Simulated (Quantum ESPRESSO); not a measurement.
# Phonon transport in BP (F-43m) with pw.x and phono3py, part 2 of 5

Wanted: κ(T) of BP with its sensitivity to mesh, solver and scattering.

Quantum ESPRESSO 7.5; DFT PBE, scalar-relativistic, plane waves, GBRV ultrasoft pseudopotentials.

So far. Step 2 (Probe on a coarse mesh): The start is under 1.1 GPa at this level and looks like an insulator or semiconductor on this mesh.

### Step 3. Relaxation

The vibrations must be taken about the equilibrium of this functional, not about the starting cell, so the structure is relaxed.

The input, relax.in:

```
&control
   calculation = 'vc-relax'
   prefix = 'x'
   outdir = './tmp'
   pseudo_dir = './pseudo'
   tprnfor = .true.
   tstress = .true.
   forc_conv_thr = 2.0d-05
   etot_conv_thr = 1.0d-07
   nstep = 40
/
&system
   ibrav = 0
   nat = 2
   ntyp = 2
   ecutwfc = 40.0
   ecutrho = 240.0
   occupations = 'fixed'
   nbnd = 6
/
&electrons
   conv_thr = 1.0d-11
   mixing_beta = 0.7
   electron_maxstep = 100
/
&ions
/
&cell
   press_conv_thr = 0.1
/
ATOMIC_SPECIES
 B      10.8100  B.upf
 P      30.9738  P.upf
CELL_PARAMETERS angstrom
     0.000000000    2.269000000    2.269000000
     2.269000000    0.000000000    2.269000000
     2.269000000    2.269000000    0.000000000
ATOMIC_POSITIONS crystal
 B      0.000000000   0.000000000   0.000000000
 P      0.250000000   0.250000000   0.250000000
K_POINTS automatic
 10 10 10 0 0 0
```

The run is started by

```console
$ OMP_NUM_THREADS=1 mpirun -n 8 pw.x -nk 8 -in relax.in > relax.out
```

What it wrote:

```text
[banner, memory and clock lines left out]
Program PWSCF v.7.5

     Message from routine setup:
     using ibrav=0 with symmetry is DISCOURAGED, use correct ibrav instead

     G-vector sticks info

     bravais-lattice index     =            0
     lattice parameter (alat)  =       6.0638  a.u.
     unit-cell volume          =     157.6631 (a.u.)^3
     number of atoms/cell      =            2
     number of atomic types    =            2
     number of electrons       =         8.00
     number of Kohn-Sham states=            6
     kinetic-energy cutoff     =      40.0000  Ry
     charge density cutoff     =     240.0000  Ry
     scf convergence threshold =      1.0E-11
     mixing beta               =       0.7000
     number of iterations used =            8  plain     mixing
     energy convergence thresh.=      1.0E-07
     force convergence thresh. =      2.0E-05
     press convergence thresh. =      1.0E-01
     Exchange-correlation=  SLA  PW   PBX  PBC
                           (   1   4   3   4   0   0   0)
     nstep                     =           40

     celldm(1)=   6.063849  celldm(2)=   0.000000  celldm(3)=   0.000000
     celldm(4)=   0.000000  celldm(5)=   0.000000  celldm(6)=   0.000000

     crystal axes: (cart. coord. in units of alat)
               a(1) = (   0.000000   0.707107   0.707107 )
               a(2) = (   0.707107   0.000000   0.707107 )
               a(3) = (   0.707107   0.707107   0.000000 )

     reciprocal axes: (cart. coord. in units 2 pi/alat)
               b(1) = ( -0.707107  0.707107  0.707107 )
               b(2) = (  0.707107 -0.707107  0.707107 )
               b(3) = (  0.707107  0.707107 -0.707107 )

     PseudoPot. # 1 for B  read from file:
     ./pseudo/B.upf
     Pseudo is Ultrasoft + core correction, Zval =  3.0
     Using radial grid of  781 points,  4 beta functions with:
                l(1) =   0
                l(2) =   0
                l(3) =   1
                l(4) =   1
     Q(r) pseudized with  8 coefficients,  rinner =    1.100   1.100   1.100

     PseudoPot. # 2 for P  read from file:
     ./pseudo/P.upf
     Pseudo is Ultrasoft + core correction, Zval =  5.0
     Using radial grid of  903 points,  6 beta functions with:
                l(1) =   0
                l(2) =   0
                l(3) =   1
                l(4) =   1
                l(5) =   2
                l(6) =   2
     Q(r) pseudized with  8 coefficients,  rinner =    1.300   1.300   1.300
                                                       1.300   1.300

     atomic species   valence    mass     pseudopotential
     B                 3.00    10.81000     B ( 1.00)
     P                 5.00    30.97380     P ( 1.00)

     24 Sym. Ops. (no inversion) found

   Cartesian axes

     site n.     atom                  positions (alat units)
         1        B      tau(   1) = (   0.0000000   0.0000000   0.0000000  )
         2        P      tau(   2) = (   0.3535534   0.3535534   0.3535534  )

     number of k points=    47
                       cart. coord. in units 2pi/alat
        k(    1) = (   0.0000000   0.0000000   0.0000000), wk =   0.0020000
        k(    2) = (   0.0707107   0.0707107  -0.0707107), wk =   0.0160000
        k(    3) = (   0.1414214   0.1414214  -0.1414214), wk =   0.0160000
        k(    4) = (   0.2121320   0.2121320  -0.2121320), wk =   0.0160000
        k(    5) = (   0.2828427   0.2828427  -0.2828427), wk =   0.0160000
        k(    6) = (  -0.3535534  -0.3535534   0.3535534), wk =   0.0080000
        k(    7) = (   0.1414214  -0.0000000   0.0000000), wk =   0.0120000
        k(    8) = (   0.2121320   0.0707107  -0.0707107), wk =   0.0480000
        k(    9) = (   0.2828427   0.1414214  -0.1414214), wk =   0.0480000
        k(   10) = (   0.3535534   0.2121320  -0.2121320), wk =   0.0480000
        k(   11) = (  -0.2828427  -0.4242641   0.4242641), wk =   0.0480000
        k(   12) = (  -0.2121320  -0.3535534   0.3535534), wk =   0.0480000
        k(   13) = (  -0.1414214  -0.2828427   0.2828427), wk =   0.0480000
        k(   14) = (  -0.0707107  -0.2121320   0.2121320), wk =   0.0480000
        k(   15) = (   0.0000000  -0.1414214   0.1414214), wk =   0.0240000
        k(   16) = (   0.2828427  -0.0000000   0.0000000), wk =   0.0120000
[...]
Dense  grid:     9841 G-vectors     FFT dimensions: (  30,  30,  30)

     Smooth grid:     5329 G-vectors     FFT dimensions: (  25,  25,  25)

     Initial potential from superposition of free atoms

     starting charge       7.9996, renormalised to       8.0000
     Starting wfcs are    8 randomized atomic wfcs

     per-process dynamical memory:    16.6 Mb

     Self-consistent Calculation

     iteration #  1     ecut=    40.00 Ry     beta= 0.70
     Davidson diagonalization with overlap
     ethr =  1.00E-02,  avg # of iterations =  3.1

     total energy              =     -21.93919063 Ry
     estimated scf accuracy    <       0.15180764 Ry

     iteration #  2     ecut=    40.00 Ry     beta= 0.70
     Davidson diagonalization with overlap
     ethr =  1.90E-03,  avg # of iterations =  2.0

     total energy              =     -21.96933347 Ry
     estimated scf accuracy    <       0.02325198 Ry

     iteration #  3     ecut=    40.00 Ry     beta= 0.70
     Davidson diagonalization with overlap
     ethr =  2.91E-04,  avg # of iterations =  2.1

     total energy              =     -21.97316876 Ry
     estimated scf accuracy    <       0.00041969 Ry

     iteration #  4     ecut=    40.00 Ry     beta= 0.70
     Davidson diagonalization with overlap
     ethr =  5.25E-06,  avg # of iterations =  5.3

     total energy              =     -21.97338239 Ry
     estimated scf accuracy    <       0.00013340 Ry

     iteration #  5     ecut=    40.00 Ry     beta= 0.70
     Davidson diagonalization with overlap
     ethr =  1.67E-06,  avg # of iterations =  4.7

     total energy              =     -21.97344295 Ry
     estimated scf accuracy    <       0.00000602 Ry

     iteration #  6     ecut=    40.00 Ry     beta= 0.70
     Davidson diagonalization with overlap
     ethr =  7.52E-08,  avg # of iterations =  3.7

     total energy              =     -21.97344999 Ry
     estimated scf accuracy    <       0.00000012 Ry

     iteration #  7     ecut=    40.00 Ry     beta= 0.70
     Davidson diagonalization with overlap
     ethr =  1.51E-09,  avg # of iterations =  4.0

     total energy              =     -21.97345012 Ry
     estimated scf accuracy    <          9.8E-09 Ry

     iteration #  8     ecut=    40.00 Ry     beta= 0.70
     Davidson diagonalization with overlap
[...]
Using radial grid of  781 points,  4 beta functions with:
                l(1) =   0
                l(2) =   0
                l(3) =   1
                l(4) =   1
     Q(r) pseudized with  8 coefficients,  rinner =    1.100   1.100   1.100

     PseudoPot. # 2 for P  read from file:
     ./pseudo/P.upf
     Pseudo is Ultrasoft + core correction, Zval =  5.0
     Using radial grid of  903 points,  6 beta functions with:
                l(1) =   0
                l(2) =   0
                l(3) =   1
                l(4) =   1
                l(5) =   2
                l(6) =   2
     Q(r) pseudized with  8 coefficients,  rinner =    1.300   1.300   1.300
                                                       1.300   1.300

     atomic species   valence    mass     pseudopotential
     B                 3.00    10.81000     B ( 1.00)
     P                 5.00    30.97380     P ( 1.00)

     24 Sym. Ops. (no inversion) found

   Cartesian axes

     site n.     atom                  positions (alat units)
         1        B      tau(   1) = (   0.0000000  -0.0000000  -0.0000000  )
         2        P      tau(   2) = (   0.3542157   0.3542157   0.3542157  )

     number of k points=    47
                       cart. coord. in units 2pi/alat
[...]
k(   40) = (   0.0000000  -0.2823139   0.4234708), wk =   0.0480000
        k(   41) = (  -0.1411569  -0.5646277   0.7057846), wk =   0.0480000
        k(   42) = (  -0.0705785  -0.4940492   0.6352062), wk =   0.0960000
        k(   43) = (  -0.0000000  -0.4234708   0.5646277), wk =   0.0480000
        k(   44) = (  -0.7057846   0.1411569  -0.0000000), wk =   0.0240000
        k(   45) = (  -0.1411569  -0.4234708   0.7057846), wk =   0.0480000
        k(   46) = (  -0.0705785  -0.3528923   0.6352062), wk =   0.0480000
        k(   47) = (  -0.7057846   0.2823139   0.0000000), wk =   0.0240000

     Dense  grid:     9841 G-vectors     FFT dimensions: (  30,  30,  30)

     Smooth grid:     5521 G-vectors     FFT dimensions: (  25,  25,  25)

     Initial potential from superposition of free atoms

     starting charge       7.9996, renormalised to       8.0000
     Starting wfcs are    8 randomized atomic wfcs

     per-process dynamical memory:    21.7 Mb

     Self-consistent Calculation

[...]
c_bands:  1 eigenvalues not converged
[...]
total energy              =     -21.97336664 Ry
[...]
iteration #  4     ecut=    40.00 Ry     beta= 0.70
     Davidson diagonalization with overlap
     ethr =  4.38E-06,  avg # of iterations =  3.8

     total energy              =     -21.97346878 Ry
     estimated scf accuracy    <       0.00004668 Ry

     iteration #  5     ecut=    40.00 Ry     beta= 0.70
     Davidson diagonalization with overlap
     ethr =  5.83E-07,  avg # of iterations =  2.1

     total energy              =     -21.97347863 Ry
     estimated scf accuracy    <       0.00000025 Ry

     iteration #  6     ecut=    40.00 Ry     beta= 0.70
     Davidson diagonalization with overlap
     ethr =  3.07E-09,  avg # of iterations =  6.6

     total energy              =     -21.97347963 Ry
     estimated scf accuracy    <       0.00000008 Ry

     iteration #  7     ecut=    40.00 Ry     beta= 0.70
     Davidson diagonalization with overlap
     ethr =  1.01E-09,  avg # of iterations =  2.0

     total energy              =     -21.97347964 Ry
     estimated scf accuracy    <          2.8E-09 Ry

     iteration #  8     ecut=    40.00 Ry     beta= 0.70
     Davidson diagonalization with overlap
     ethr =  3.52E-11,  avg # of iterations =  4.2

     total energy              =     -21.97347965 Ry
     estimated scf accuracy    <          6.3E-11 Ry

     iteration #  9     ecut=    40.00 Ry     beta= 0.70
     Davidson diagonalization with overlap
     ethr =  7.89E-13,  avg # of iterations =  4.7

     total energy              =     -21.97347965 Ry
     estimated scf accuracy    <          2.4E-11 Ry

     iteration # 10     ecut=    40.00 Ry     beta= 0.70
     Davidson diagonalization with overlap
     ethr =  2.96E-13,  avg # of iterations =  2.8

     total energy              =     -21.97347965 Ry
     estimated scf accuracy    <          5.7E-11 Ry

     iteration # 11     ecut=    40.00 Ry     beta= 0.70
     Davidson diagonalization with overlap
     ethr =  2.96E-13,  avg # of iterations =  2.1

     End of self-consistent calculation

          k = 0.0000 0.0000 0.0000 (   645 PWs)   bands (ev):

[...]
k = 0.0000-0.1412 0.1412 (   676 PWs)   bands (ev):

[...]
k = 0.2823 0.0000-0.0000 (   681 PWs)   bands (ev):

[...]
k = 0.3529 0.0706-0.0706 (   678 PWs)   bands (ev):

[...]
k = 0.4235 0.1412-0.1412 (   676 PWs)   bands (ev):

[...]
k = 0.0000-0.2823 0.2823 (   670 PWs)   bands (ev):

[...]
k = 0.4235-0.0000 0.0000 (   681 PWs)   bands (ev):

[...]
k = 0.4940 0.0706-0.0706 (   682 PWs)   bands (ev):

[...]
k = 0.5646 0.0000-0.0000 (   676 PWs)   bands (ev):

[...]
k = 0.0000-0.5646 0.5646 (   682 PWs)   bands (ev):

[...]
k =-0.7058 0.0000 0.0000 (   692 PWs)   bands (ev):

[...]
k = 0.2823 0.1412-0.0000 (   677 PWs)   bands (ev):

[...]
k = 0.3529 0.2117-0.0706 (   677 PWs)   bands (ev):

[...]
k = 0.4235 0.1412-0.0000 (   676 PWs)   bands (ev):

[...]
k =-0.2117-0.4940 0.6352 (   673 PWs)   bands (ev):

[...]
k =-0.1412-0.4235 0.5646 (   681 PWs)   bands (ev):

[...]
k =-0.0706-0.3529 0.4940 (   680 PWs)   bands (ev):

[...]
k = 0.0000-0.2823 0.4235 (   675 PWs)   bands (ev):

[...]
k =-0.1412-0.5646 0.7058 (   676 PWs)   bands (ev):

[...]
k =-0.0706-0.4940 0.6352 (   683 PWs)   bands (ev):

[...]
k =-0.0000-0.4235 0.5646 (   685 PWs)   bands (ev):

    -1.5679   1.2101   2.9248   5.2823  12.4970  16.3449

          k =-0.7058 0.1412-0.0000 (   678 PWs)   bands (ev):

    -1.3565   0.7418   4.4754   4.5178  11.5408  11.9507

          k =-0.1412-0.4235 0.7058 (   676 PWs)   bands (ev):

    -2.0393   1.6718   3.5246   4.8697  13.7423  14.8215

          k =-0.0706-0.3529 0.6352 (   686 PWs)   bands (ev):

    -1.4796   1.1872   3.2811   4.5011  14.0387  15.3201

          k =-0.7058 0.2823 0.0000 (   686 PWs)   bands (ev):

    -1.2022   1.0488   3.6459   3.8155  13.7495  14.5384

     highest occupied, lowest unoccupied level (ev):     9.1384   10.3983

!    total energy              =     -21.97347965 Ry
     estimated scf accuracy    <          2.9E-15 Ry

     The total energy is the sum of the following terms:
     one-electron contribution =       6.68380155 Ry
     hartree contribution      =       1.27270789 Ry
     xc contribution           =      -8.98598378 Ry
     ewald contribution        =     -20.94400531 Ry

     convergence has been achieved in  11 iterations

     Forces acting on atoms (cartesian axes, Ry/au):

     atom    1 type  1   force =     0.00000000    0.00000000   -0.00000000
     atom    2 type  2   force =     0.00000000   -0.00000000   -0.00000000

     Total force =     0.000000     Total SCF correction =     0.000000

     Computing stress (Cartesian axis) and pressure

          total   stress  (Ry/bohr**3)                   (kbar)     P=        0.02
   0.00000013   0.00000000  -0.00000000            0.02        0.00       -0.00
  -0.00000000   0.00000013  -0.00000000           -0.00        0.02       -0.00
  -0.00000000  -0.00000000   0.00000013           -0.00       -0.00        0.02

     XML data file, charge density, pseudopotentials, collected wavefunctions
```

It took 3.4 s on 8 MPI ranks of Arm Neoverse V2, shared host; 27 s of CPU time.

Relaxation path:

| step | energy less that of the first step (eV) | largest force (eV/Å) | volume (Å³) |
| --- | --- | --- | --- |
| 1 | 0.0000 | 0.0000 | 23.36 |
| 2 | -0.0004 | 0.0000 | 23.47 |
| 3 | -0.0004 | 0.0000 | 23.49 |
| 4 | -0.0004 | 0.0000 | 23.49 |
| 5 | -0.0004 | 0.0000 | 23.49 |

| conventional cell, symmetrised | before | after | change |
| --- | --- | --- | --- |
| a (Å) | 4.538 | 4.547 | +0.2 % |
| b (Å) | 4.538 | 4.547 | +0.2 % |
| c (Å) | 4.538 | 4.547 | +0.2 % |
| volume (Å³/atom) | 11.68 | 11.75 | +0.6 % |

The relaxed structure:

```xyz
2
Lattice="0.0000 2.2733 2.2733 2.2733 0.0000 2.2733 2.2733 2.2733 0.0000" Properties=species:S:1:pos:R:3 pbc="T T T"
B     0.0000    0.0000    0.0000
P     1.1366    1.1366    1.1366
```

Numbers from this step:

```
volume per atom   : 11.75 Å³
pressure          : 0.002 GPa
gap on the k-mesh : 1.260 eV
```

After the last step pw.x solved the final cell once more on a basis chosen for it, which moves the energy without moving the atoms.

(Part 2 of 5 ends here.)

[Logs are printed without paths, hosts, clocks, repeated set-up lines and the standing remarks that a program may print on its own settings, such as how far it seeks lower states.]

[Hosts, paths, dates, database ids (printed as entryN), source tags and the programs' standing remarks are cut or masked in the printed files.]

[A step with changed settings may run another functional than the one named; its input shows which.]

[Of the runs on displaced cells, only some may be shown.]
